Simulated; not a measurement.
# SiO2 (Quartz high): deformation potentials from strained cells

Aim: how do the band edges of SiO2 (Quartz high) move and split under small strains? The cell was relaxed beforehand at this level; its volume lies 4.4 % over that of the starting entry.

Program: an electronic-structure code. Level of theory: DFT PBEsol, scalar-relativistic, plane waves, PAW; PAW set soft_1. Results are calculated unless marked as measured.

The database entry behind the starting cell is an old determination (1926), so it need not match the best structure at ambient conditions.

### Step 1. The starting structure

It takes space group P6_222 (No. 180, hexagonal). Conventional cell: a = 5.081 Å, b = 5.081 Å, c = 5.559 Å, α = 90.00°, β = 90.00°, γ = 120.00°. Nearest to Si lie 4 O at 1.62 Å. Nearest to O lie 2 Si at 1.62 Å. Farther neighbours and most contacts between anions are not listed.

As a file:

```cif
data_structure
_symmetry_space_group_name_H-M 'P6_222'
_symmetry_Int_Tables_number 180
_cell_length_a 5.0805
_cell_length_b 5.0805
_cell_length_c 5.5589
_cell_angle_alpha 90.000
_cell_angle_beta 90.000
_cell_angle_gamma 120.000
_cell_volume 124.26
loop_
_atom_site_label
_atom_site_type_symbol
_atom_site_symmetry_multiplicity
_atom_site_Wyckoff_symbol
_atom_site_fract_x
_atom_site_fract_y
_atom_site_fract_z
_atom_site_occupancy
Si1 Si 3 c 0.50000 0.50000 0.33333 1
O1 O 6 j 0.20770 0.79230 0.83333 1
```

### Step 2. Tighter thresholds

The runs that follow take small differences, which need a base closer to rest than an ordinary relaxation gives.

Contents of input.yaml:

```yaml
crystal:
  lattice:
    - [5.0805298603, 0.0, 0.0]
    - [-2.5402649301, 4.3998679237, 0.0]
    - [0.0, 0.0, 5.5588577007]
  atoms:
    - { symbol: Si, position: [0.5, 0.5, 0.3333333333] }
    - { symbol: Si, position: [0.0, 0.5, 0.6666666667] }
    - { symbol: Si, position: [0.5, 0.0, 0.0] }
    - { symbol: O, position: [0.2076982068, 0.7923017932, 0.8333333333] }
    - { symbol: O, position: [0.4153964136, 0.2076982068, 0.1666666667] }
    - { symbol: O, position: [0.2076982068, 0.4153964136, 0.5] }
    - { symbol: O, position: [0.7923017932, 0.2076982068, 0.8333333333] }
    - { symbol: O, position: [0.5846035864, 0.7923017932, 0.1666666667] }
    - { symbol: O, position: [0.7923017932, 0.5846035864, 0.5] }
kpoints:
  mp_grid: { grid: [6, 6, 4] }
hamiltonian:
  xc: pbesol
  pseudopotentials: { kind: paw, paw: { folder: soft_1 }, xc_functional: pbe }
scf:
  occupations: { method: fixed }
output:
  forces: true
  stress: true
  eigenvalues: true
  write_density: true
  write_potential: true
  elf: true
  volumetric_format: npy
basis:
  ecutwfc: 600.0
relax:
  adjacent_minimum: "off"
  f_tol: 0.001
  max_steps: 60
  cell: { stress_tol: 0.01 }
```

On the command line:

```
> dft run input.yaml --threads 8 --pin off --max-ram 16384MiB --backend cpu --events-out ev --progress --plain --runs-dir out
```

Numbers of over 12 decimals in the logs are rounded to 6 here.

What it wrote:

```text
Engine: dft, aarch64-unknown-linux-gnu
Pseudopotentials: kind: paw
Pseudopotential: Si, paw, valence charge 4, recommended cutoff 420 eV (normal), soft_1/Si.paw
Pseudopotential: O, paw, valence charge 6, recommended cutoff 420 eV (normal), soft_1/O.paw
Functional definition: PBEsol
  exchange = pbesol_x
  correlation = pbesol_c
Crystal: 9 atoms, lattice volume = 124.261 Å³
[...]
- { symbol: Si, position: [-2.7755575615628914e-17, 0.5, 0.666667] }
    - { symbol: Si, position: [0.5, 0, 0] }
    - { symbol: O, position: [0.207730, 0.792270, 0.833333] }
    - { symbol: O, position: [0.415459, 0.207730, 0.166667] }
    - { symbol: O, position: [0.207730, 0.415459, 0.500000] }
    - { symbol: O, position: [0.792270, 0.207730, 0.833333] }
    - { symbol: O, position: [0.584541, 0.792270, 0.166667] }
    - { symbol: O, position: [0.792270, 0.584541, 0.500000] }
[key lines of the parts left out:]
SCF converged after 7 iterations
Free energy (F): -5239.838544 eV
Fermi energy:    1.646900 eV
P = ⅓ Tr σ = -0.0002 GPa (-0.002 kbar)
```

Wall time 12 s (8 threads of Arm Neoverse V2, shared host); peak memory 0.67 GiB.

Little changed from the start: no atom moved by 0.005 Å and no cell edge by 0.1 %.

This step gave:

| Property | Result |
| --- | --- |
| free energy | -5239.8385 eV |
| pressure | -2.25e-4 GPa |
| energy per atom | -582.2043 eV |
| volume per atom | 13.81 Å³/atom |
| VBM k | 0, -0.5, 0 |
| CBM k | 0, 0, 0 |
| gap on the ground-state mesh | 5.553 eV |
| direct gap on the ground-state mesh | 5.733 eV |

### Step 3. Effective masses

Central differences along 13 directions give the curvature at each extremum. Two step lengths are used, which the caption names.

Contents of input.yaml:

```yaml
crystal:
  lattice:
    - [5.0808409982, 0.0, 0.0]
    - [-2.5404204991, 4.4001373771, 0.0]
    - [0.0, 0.0, 5.5596780396]
  atoms:
    - { symbol: Si, position: [0.5, 0.5, 0.3333333333] }
    - { symbol: Si, position: [0.0, 0.5, 0.6666666667] }
    - { symbol: Si, position: [0.5, 0.0, 0.0] }
    - { symbol: O, position: [0.2077296705, 0.7922703295, 0.8333333333] }
    - { symbol: O, position: [0.415459341, 0.2077296705, 0.1666666667] }
    - { symbol: O, position: [0.2077296705, 0.415459341, 0.5] }
    - { symbol: O, position: [0.7922703295, 0.2077296705, 0.8333333333] }
    - { symbol: O, position: [0.584540659, 0.7922703295, 0.1666666667] }
    - { symbol: O, position: [0.7922703295, 0.584540659, 0.5] }
kpoints:
  mp_grid: { grid: [6, 6, 4] }
hamiltonian:
  xc: pbesol
  pseudopotentials: { kind: paw, paw: { folder: soft_1 }, xc_functional: pbe }
scf:
  occupations: { method: gaussian, width: 0.01 }
  n_extra_bands: 15
output:
  eigenvalues: true
  eigenstates:
    kpoints:
      - [0.0, 0.0, 0.0]
      - [0.006469128, -0.003234564, 0.0]
      - [0.0, 0.005602429, 0.0]
      - [0.0, 0.0, 0.007078802]
      - [0.004574364, 0.001674333, 0.0]
      - [0.004574364, -0.006248697, 0.0]
      - [0.004574364, -0.002287182, 0.005005469]
      - [0.004574364, -0.002287182, -0.005005469]
      [... 151 more points cut here ...]
basis:
  ecutwfc: 600.0
checkpoint:
  read: start.run
  write: ck
  compress: false
  write_wavefunctions: false
  write_every: 100000
```

What it wrote:

```text
Warning: checkpoint.read: basis.xc_grid differs: saved 2, current 1 (points along each axis for each point of the dense box; where the key is left out runs that use forces, runs that use the stress, dielectric runs by a finite field, finite-displacement phonons, runs of phonons.displacement_patterns under a GGA or a meta-GGA, phonons by method: dfpt, dielectric runs by the response, runs on support functions, runs on [...]
[...]
--- Band table (eV; the first three rows and the last of 21) ---
  k-point 0: bands = [... 20 lower, 0.6581, 1.1909, 1.1909, 1.4671, 7.1999, 10.4596, 10.4596, 10.7152, ... 11 higher]
  k-point 1: bands = [... 20 lower, 0.7002, 1.1632, 1.5313, 1.5805, 7.7533, 10.1657, 10.1912, 10.6423, ... 11 higher]
  k-point 2: bands = [... 20 lower, 0.5012, 1.3557, 1.6455, 1.6455, 9.0288, 9.0288, 9.9783, 11.2914, ... 11 higher]
  k-point 20: bands = [... 20 lower, 0.7538, 0.7864, 0.9921, 0.9921, 9.9737, 10.9699, 10.9699, 11.1817, ... 11 higher]
[key lines of the parts left out:]
SCF converged after 3 iterations
Free energy (F): -5239.838674 eV
Fermi energy:    4.423421 eV
```

Elapsed: 18 s, on 8 threads; peak memory 1 GiB.

This step gave:

* free energy: -5239.8387 eV
* gap: 5.543 eV
* least direct gap at the extrema: 5.733 eV

Principal masses from central differences at 0.008 and 0.03 1/Å; none where several bands meet, where no mass tensor could be fitted or where the gap at the point is too small for a parabola. Band extrema:

| band | point | k1 | k2 | k3 | valleys in the zone | degeneracy | E - E_VBM (eV) | direct gap there (eV) | m1 (m_e) | m2 (m_e) | m3 (m_e) | DOS mass of one valley (m_e) | conductivity mass (m_e) | non-parabolicity (1/eV) |
| --- | --- | --- | --- | --- | --- | --- | --- | --- | --- | --- | --- | --- | --- | --- |
| conduction | Γ | 0 | 0 | 0 | 1 | 1 | 5.543 | 5.733 | 0.511 | 0.527 | 0.527 | 0.521 | 0.521 | - |
| valence | Γ-A 0.85 | 0 | 0 | 0.4233 | 2 | 1 | 0 | 6.948 | 2.26 | 3.11 | 3.11 | 2.8 | 2.77 | - |
| valence | M | 0 | -0.5 | 0 | 3 | 1 | -0.0099 | 7.588 | 1.73 | 2.59 | 3.46 | 2.5 | 2.4 | - |

The refined gap is 5.543 eV, 10 meV under the value on the ground-state mesh, which misses an extremum.

### Step 4. Strained cell: uniform, +0.5 %

Uniform scaling of the cell gives the volume potentials and the stiffness against it.

The cell differs from the one that the last finished run ended in (a 5.081 → 5.106 Å, b 5.081 → 5.106 Å, c 5.560 → 5.587 Å).

Contents of input.yaml:

```yaml
crystal:
  lattice:
    - [5.1062452032, 0.0, 0.0]
    - [-2.5531226016, 4.4221380639, 0.0]
    - [0.0, 0.0, 5.5874764298]
  atoms:
    - { symbol: Si, position: [0.5, 0.5, 0.3333333333] }
    - { symbol: Si, position: [0.0, 0.5, 0.6666666667] }
    - { symbol: Si, position: [0.5, 0.0, 0.0] }
    - { symbol: O, position: [0.2077296705, 0.7922703295, 0.8333333333] }
    - { symbol: O, position: [0.415459341, 0.2077296705, 0.1666666667] }
    - { symbol: O, position: [0.2077296705, 0.415459341, 0.5] }
    - { symbol: O, position: [0.7922703295, 0.2077296705, 0.8333333333] }
    - { symbol: O, position: [0.584540659, 0.7922703295, 0.1666666667] }
    - { symbol: O, position: [0.7922703295, 0.584540659, 0.5] }
kpoints:
  mp_grid: { grid: [6, 6, 4] }
hamiltonian:
  xc: pbesol
  pseudopotentials: { kind: paw, paw: { folder: soft_1 }, xc_functional: pbe }
scf:
  occupations: { method: gaussian, width: 0.01 }
  n_extra_bands: 9
output:
  forces: true
  stress: true
  eigenvalues: true
  eigenstates: { kpoints: [[0.0, 0.0, 0.0], [0.0, 0.0, -0.423262527]] }
  write_potential: true
  volumetric_format: npy
basis:
  ecutwfc: 600.0
relax:
  adjacent_minimum: "off"
  f_tol: 0.002
  max_steps: 30
```

What it wrote:

```text
[...]
- { symbol: Si, position: [5.551115123125783e-17, 0.500000, 0.666667] }
    - { symbol: Si, position: [0.5, 0, 0] }
    - { symbol: O, position: [0.208976, 0.791024, 0.833333] }
    - { symbol: O, position: [0.417951, 0.208976, 0.166667] }
    - { symbol: O, position: [0.208976, 0.417951, 0.5] }
    - { symbol: O, position: [0.791024, 0.208976, 0.833333] }
    - { symbol: O, position: [0.582049, 0.791024, 0.166667] }
    - { symbol: O, position: [0.791024, 0.582049, 0.5] }
[key lines of the parts left out:]
SCF converged after 4 iterations
Free energy (F): -5239.826787 eV
Fermi energy:    4.270189 eV
P = ⅓ Tr σ = -1.9971 GPa (-19.971 kbar)
```

It took 7.8 s on 8 threads; peak memory 0.66 GiB; 56 s of CPU time.

The steps of the relaxation:

| step | energy less that of the first step (eV) | largest force component (eV/Å) |
| --- | --- | --- |
| 1 | 0.0000 | 0.1115 |
| 2 | -0.0012 | 0.0926 |
| 3 | -0.0037 | 0.0010 |
| 4 | -0.0037 | 0.0008 |

The run keeps the 12 symmetry operations that it works with, so distortions that break them were not tested.

The atoms that moved most (Å):

```csv
atom,dx,dy,dz,length
O8,-0.010,-0.006,0.000,0.011
O7,-0.010,0.006,0.000,0.011
O5,0.010,0.006,0.000,0.011
O6,0.000,0.011,0.000,0.011
O4,0.010,-0.006,0.000,0.011
O9,0.000,-0.011,0.000,0.011
```

Final coordinates:

```
Si O
1.0
     5.10625    0.00000    0.00000
    -2.55312    4.42214    0.00000
     0.00000    0.00000    5.58748
Si O
3 6
Direct
  0.50000 0.50000 0.33333
  0.00000 0.50000 0.66667
  0.50000 0.00000 0.00000
  0.20898 0.79102 0.83333
  0.41795 0.20898 0.16667
  0.20898 0.41795 0.50000
  0.79102 0.20898 0.83333
  0.58205 0.79102 0.16667
  0.79102 0.58205 0.50000
```

From the run's Fermi level; bands 1 to 24 are filled. Levels at the listed points:

```csv
k1,k2,k3,band 22 (eV),band 23 (eV),band 24 (eV),band 25 (eV),band 26 (eV),band 27 (eV)
0,0,0,-3.186,-3.186,-2.929,2.742,6.011,6.011
0,0,-0.4233,-3.05,-2.774,-2.731,4.14,4.977,5.582
```

The pressure is -2.00 GPa.

First to last step the energy falls by 0.004 eV; the largest move, 0.011 Å, is that of O8 and 5 other atoms alike.

### Step 5. Strained cell: uniform, -0.5 %

The same strain reversed: the difference of the two runs gives the linear term.

The cell differs from the one that the last finished run ended in (a 5.106 → 5.055 Å, b 5.106 → 5.055 Å, c 5.587 → 5.532 Å).

input.yaml, as its differences from that of step 4:

```diff
@@ -2,5 +2,5 @@
   lattice:
-    - [5.1062452032, 0.0, 0.0]
-    - [-2.5531226016, 4.4221380639, 0.0]
-    - [0.0, 0.0, 5.5874764298]
+    - [5.0554367932, 0.0, 0.0]
+    - [-2.5277183966, 4.3781366902, 0.0]
+    - [0.0, 0.0, 5.5318796494]
   atoms:
```

What it wrote:

```text
[...]
Crystal: 9 atoms, lattice volume = 122.439 Å³
Basis set: ecut = 600 eV, 4037 PW (Γ), exchange–correlation on 90×90×90 points (8 copies of the dense FFT grid, shifted against one another)
Bands: 33, of which v1, the nominal top of the filled ones, is band 24 counted from 1 (23 counted from 0)
Symmetry: 12 space group operations
[...]
- { symbol: Si, position: [0.0, 0.5, 0.666667] }
    - { symbol: Si, position: [0.5, 0, 0] }
    - { symbol: O, position: [0.206425, 0.793575, 0.833333] }
    - { symbol: O, position: [0.412850, 0.206425, 0.166667] }
    - { symbol: O, position: [0.206425, 0.412850, 0.500000] }
    - { symbol: O, position: [0.793575, 0.206425, 0.833333] }
    - { symbol: O, position: [0.587150, 0.793575, 0.166667] }
    - { symbol: O, position: [0.793575, 0.587150, 0.500000] }
[key lines of the parts left out:]
SCF converged after 4 iterations
Free energy (F): -5239.826596 eV
Fermi energy:    4.575474 eV
P = ⅓ Tr σ = 2.0727 GPa (20.727 kbar)
```

Wall time 7.6 s (8 threads); peak memory 0.64 GiB.

The steps of the relaxation:

```
step  energy less that of the first step (eV)  largest force component (eV/Å)
   1                                   0.0000                          0.1177
   2                                  -0.0012                          0.0994
   3                                  -0.0040                          0.0013
   4                                  -0.0040                          0.0014
```

The run keeps the 12 symmetry operations that it works with, so distortions that break them were not tested.

The atoms that moved most (Å):

| atom | dx | dy | dz | length |
| --- | --- | --- | --- | --- |
| O6 | 0.000 | -0.011 | 0.000 | 0.011 |
| O9 | 0.000 | 0.011 | 0.000 | 0.011 |
| O4 | -0.010 | 0.006 | 0.000 | 0.011 |
| O5 | -0.010 | -0.006 | 0.000 | 0.011 |
| O7 | 0.010 | -0.006 | 0.000 | 0.011 |
| O8 | 0.010 | 0.006 | 0.000 | 0.011 |

Final coordinates:

```
Si O
1.0
     5.05544    0.00000    0.00000
    -2.52772    4.37814    0.00000
     0.00000    0.00000    5.53188
Si O
3 6
Direct
  0.50000 0.50000 0.33333
  0.00000 0.50000 0.66667
  0.50000 0.00000 0.00000
  0.20642 0.79358 0.83333
  0.41285 0.20642 0.16667
  0.20642 0.41285 0.50000
  0.79358 0.20642 0.83333
  0.58715 0.79358 0.16667
  0.79358 0.58715 0.50000
```

From the run's Fermi level; bands 1 to 24 are filled. Levels at the listed points:

```
k1  k2       k3  band 22 (eV)  band 23 (eV)  band 24 (eV)  band 25 (eV)  band 26 (eV)  band 27 (eV)
 0   0        0        -3.275        -3.275        -2.979         2.807         6.062         6.062
 0   0  -0.4233        -3.119        -2.834        -2.798         4.219         5.061         5.569
```

The pressure is 2.07 GPa.

From the first step to the last the energy fell by 0.004 eV, and the largest move was 0.011 Å (O6 and 5 other atoms alike).

### Step 6. Strained cell: along x, +0.5 %

A stretch along x gives the potentials and stresses for that axis.

The cell differs from the one that the last finished run ended in (a 5.055 → 5.106 Å, b 5.055 → 5.087 Å, c 5.532 → 5.560 Å).

input.yaml, as its differences from that of step 5:

```diff
@@ -2,5 +2,5 @@
   lattice:
-    - [5.0554367932, 0.0, 0.0]
-    - [-2.5277183966, 4.3781366902, 0.0]
-    - [0.0, 0.0, 5.5318796494]
+    - [5.1062452032, 0.0, 0.0]
+    - [-2.5531226016, 4.4001373771, 0.0]
+    - [0.0, 0.0, 5.5596780396]
   atoms:
```

What it wrote:

```text
[...]
Crystal: 9 atoms, lattice volume = 124.916 Å³
Basis set: ecut = 600 eV, 4149 PW (Γ), exchange–correlation on 90×90×90 points (8 copies of the dense FFT grid, shifted against one another)
Bands: 33, of which v1, the nominal top of the filled ones, is band 24 counted from 1 (23 counted from 0)
Symmetry: 4 space group operations
[...]
- { symbol: Si, position: [5.551115123125783e-17, 0.500000, 0.666201] }
    - { symbol: Si, position: [0.5, 0, 0.0] }
    - { symbol: O, position: [0.208400, 0.792148, 0.833139] }
    - { symbol: O, position: [0.416252, 0.207852, 0.166861] }
    - { symbol: O, position: [0.208283, 0.416567, 0.5] }
    - { symbol: O, position: [0.791600, 0.207852, 0.833139] }
    - { symbol: O, position: [0.583748, 0.792148, 0.166861] }
    - { symbol: O, position: [0.791717, 0.583433, 0.5] }
[key lines of the parts left out:]
SCF converged after 4 iterations
Free energy (F): -5239.836658 eV
Fermi energy:    4.372776 eV
P = ⅓ Tr σ = -0.6594 GPa (-6.594 kbar)
```

Run time: 17 s. Hardware: 8 threads; peak memory 0.74 GiB; 2.2 min of CPU time.

Hardly anything moved in the relaxation; the energy changed by under 0.2 meV an atom.

From the run's Fermi level; bands 1 to 24 are filled. Levels at the listed points:

```csv
k1,k2,k3,band 22 (eV),band 23 (eV),band 24 (eV),band 25 (eV),band 26 (eV),band 27 (eV)
0,0,0,-3.225,-3.213,-2.955,2.765,6.016,6.038
0,0,-0.4233,-3.071,-2.801,-2.757,4.169,5.008,5.583
```

### Step 7. Strained cell: along x, -0.5 %

The same strain reversed: the difference of the two runs gives the linear term.

The cell differs from the one that the last finished run ended in (a 5.106 → 5.055 Å, b 5.087 → 5.075 Å, γ 120.1 → 119.9°).

input.yaml, as its differences from that of step 6:

```diff
@@ -2,4 +2,4 @@
   lattice:
-    - [5.1062452032, 0.0, 0.0]
-    - [-2.5531226016, 4.4001373771, 0.0]
+    - [5.0554367932, 0.0, 0.0]
+    - [-2.5277183966, 4.4001373771, 0.0]
     - [0.0, 0.0, 5.5596780396]
```

What it wrote:

```text
[...]
Crystal: 9 atoms, lattice volume = 123.673 Å³
Basis set: ecut = 600 eV, 4105 PW (Γ), exchange–correlation on 90×90×90 points (8 copies of the dense FFT grid, shifted against one another)
Bands: 33, of which v1, the nominal top of the filled ones, is band 24 counted from 1 (23 counted from 0)
Symmetry: 4 space group operations
[...]
- { symbol: Si, position: [0.5, 0.5, 0.332866] }
    - { symbol: Si, position: [0.0, 0.5, 0.667134] }
    - { symbol: Si, position: [0.5, 0, 0] }
    - { symbol: O, position: [0.207043, 0.792388, 0.833536] }
    - { symbol: O, position: [0.414654, 0.207612, 0.166464] }
    - { symbol: O, position: [0.207160, 0.414320, 0.5] }
    - { symbol: O, position: [0.792957, 0.207612, 0.833536] }
    - { symbol: O, position: [0.585346, 0.792388, 0.166464] }
    - { symbol: O, position: [0.792840, 0.585680, 0.5] }
[key lines of the parts left out:]
SCF converged after 3 iterations
Free energy (F): -5239.836665 eV
Fermi energy:    4.476570 eV
P = ⅓ Tr σ = 0.6643 GPa (6.643 kbar)
```

Wall time 17 s (8 threads); peak memory 0.76 GiB; 2.1 min of CPU time.

Relaxation path:

```
step  energy less that of the first step (eV)  largest force component (eV/Å)
   1                                   0.0000                          0.1602
   2                                  -0.0005                          0.0977
   3                                  -0.0011                          0.0050
   4                                  -0.0011                          0.0030
   5                                  -0.0011                          0.0002
```

Forces are held to the 4 operations that the run works with; a distortion that breaks them can't arise in this run.

Final coordinates:

```xyz
9
Lattice="5.0554 0.0000 0.0000 -2.5277 4.4001 0.0000 0.0000 0.0000 5.5597" Properties=species:S:1:pos:R:3 pbc="T T T"
Si    1.2639    2.2001    1.8506
Si   -1.2639    2.2001    3.7091
Si    2.5277    0.0000    0.0000
O    -0.9562    3.4866    4.6342
O     1.5715    0.9135    0.9255
O     0.0000    1.8231    2.7798
O     3.4840    0.9135    4.6342
O     0.9562    3.4866    0.9255
O     2.5277    2.5771    2.7798
```

From the run's Fermi level; bands 1 to 24 are filled. Levels at the listed points:

```
k1  k2       k3  band 22 (eV)  band 23 (eV)  band 24 (eV)  band 25 (eV)  band 26 (eV)  band 27 (eV)
 0   0        0        -3.254        -3.242        -2.959         2.784         6.032         6.053
 0   0  -0.4233        -3.104        -2.814        -2.777         4.189         5.029         5.565
```

[end of part 1 of 2]

[Launcher and loader lines and one remark on files are left out of these logs.]

[Logs are printed without paths, hosts, clocks, repeated set-up lines and the standing remarks that a program may print on its own settings, such as how far it seeks lower states.]

[Hosts, paths, dates, database ids (printed as entryN), source tags and the programs' standing remarks are cut or masked in the printed files.]
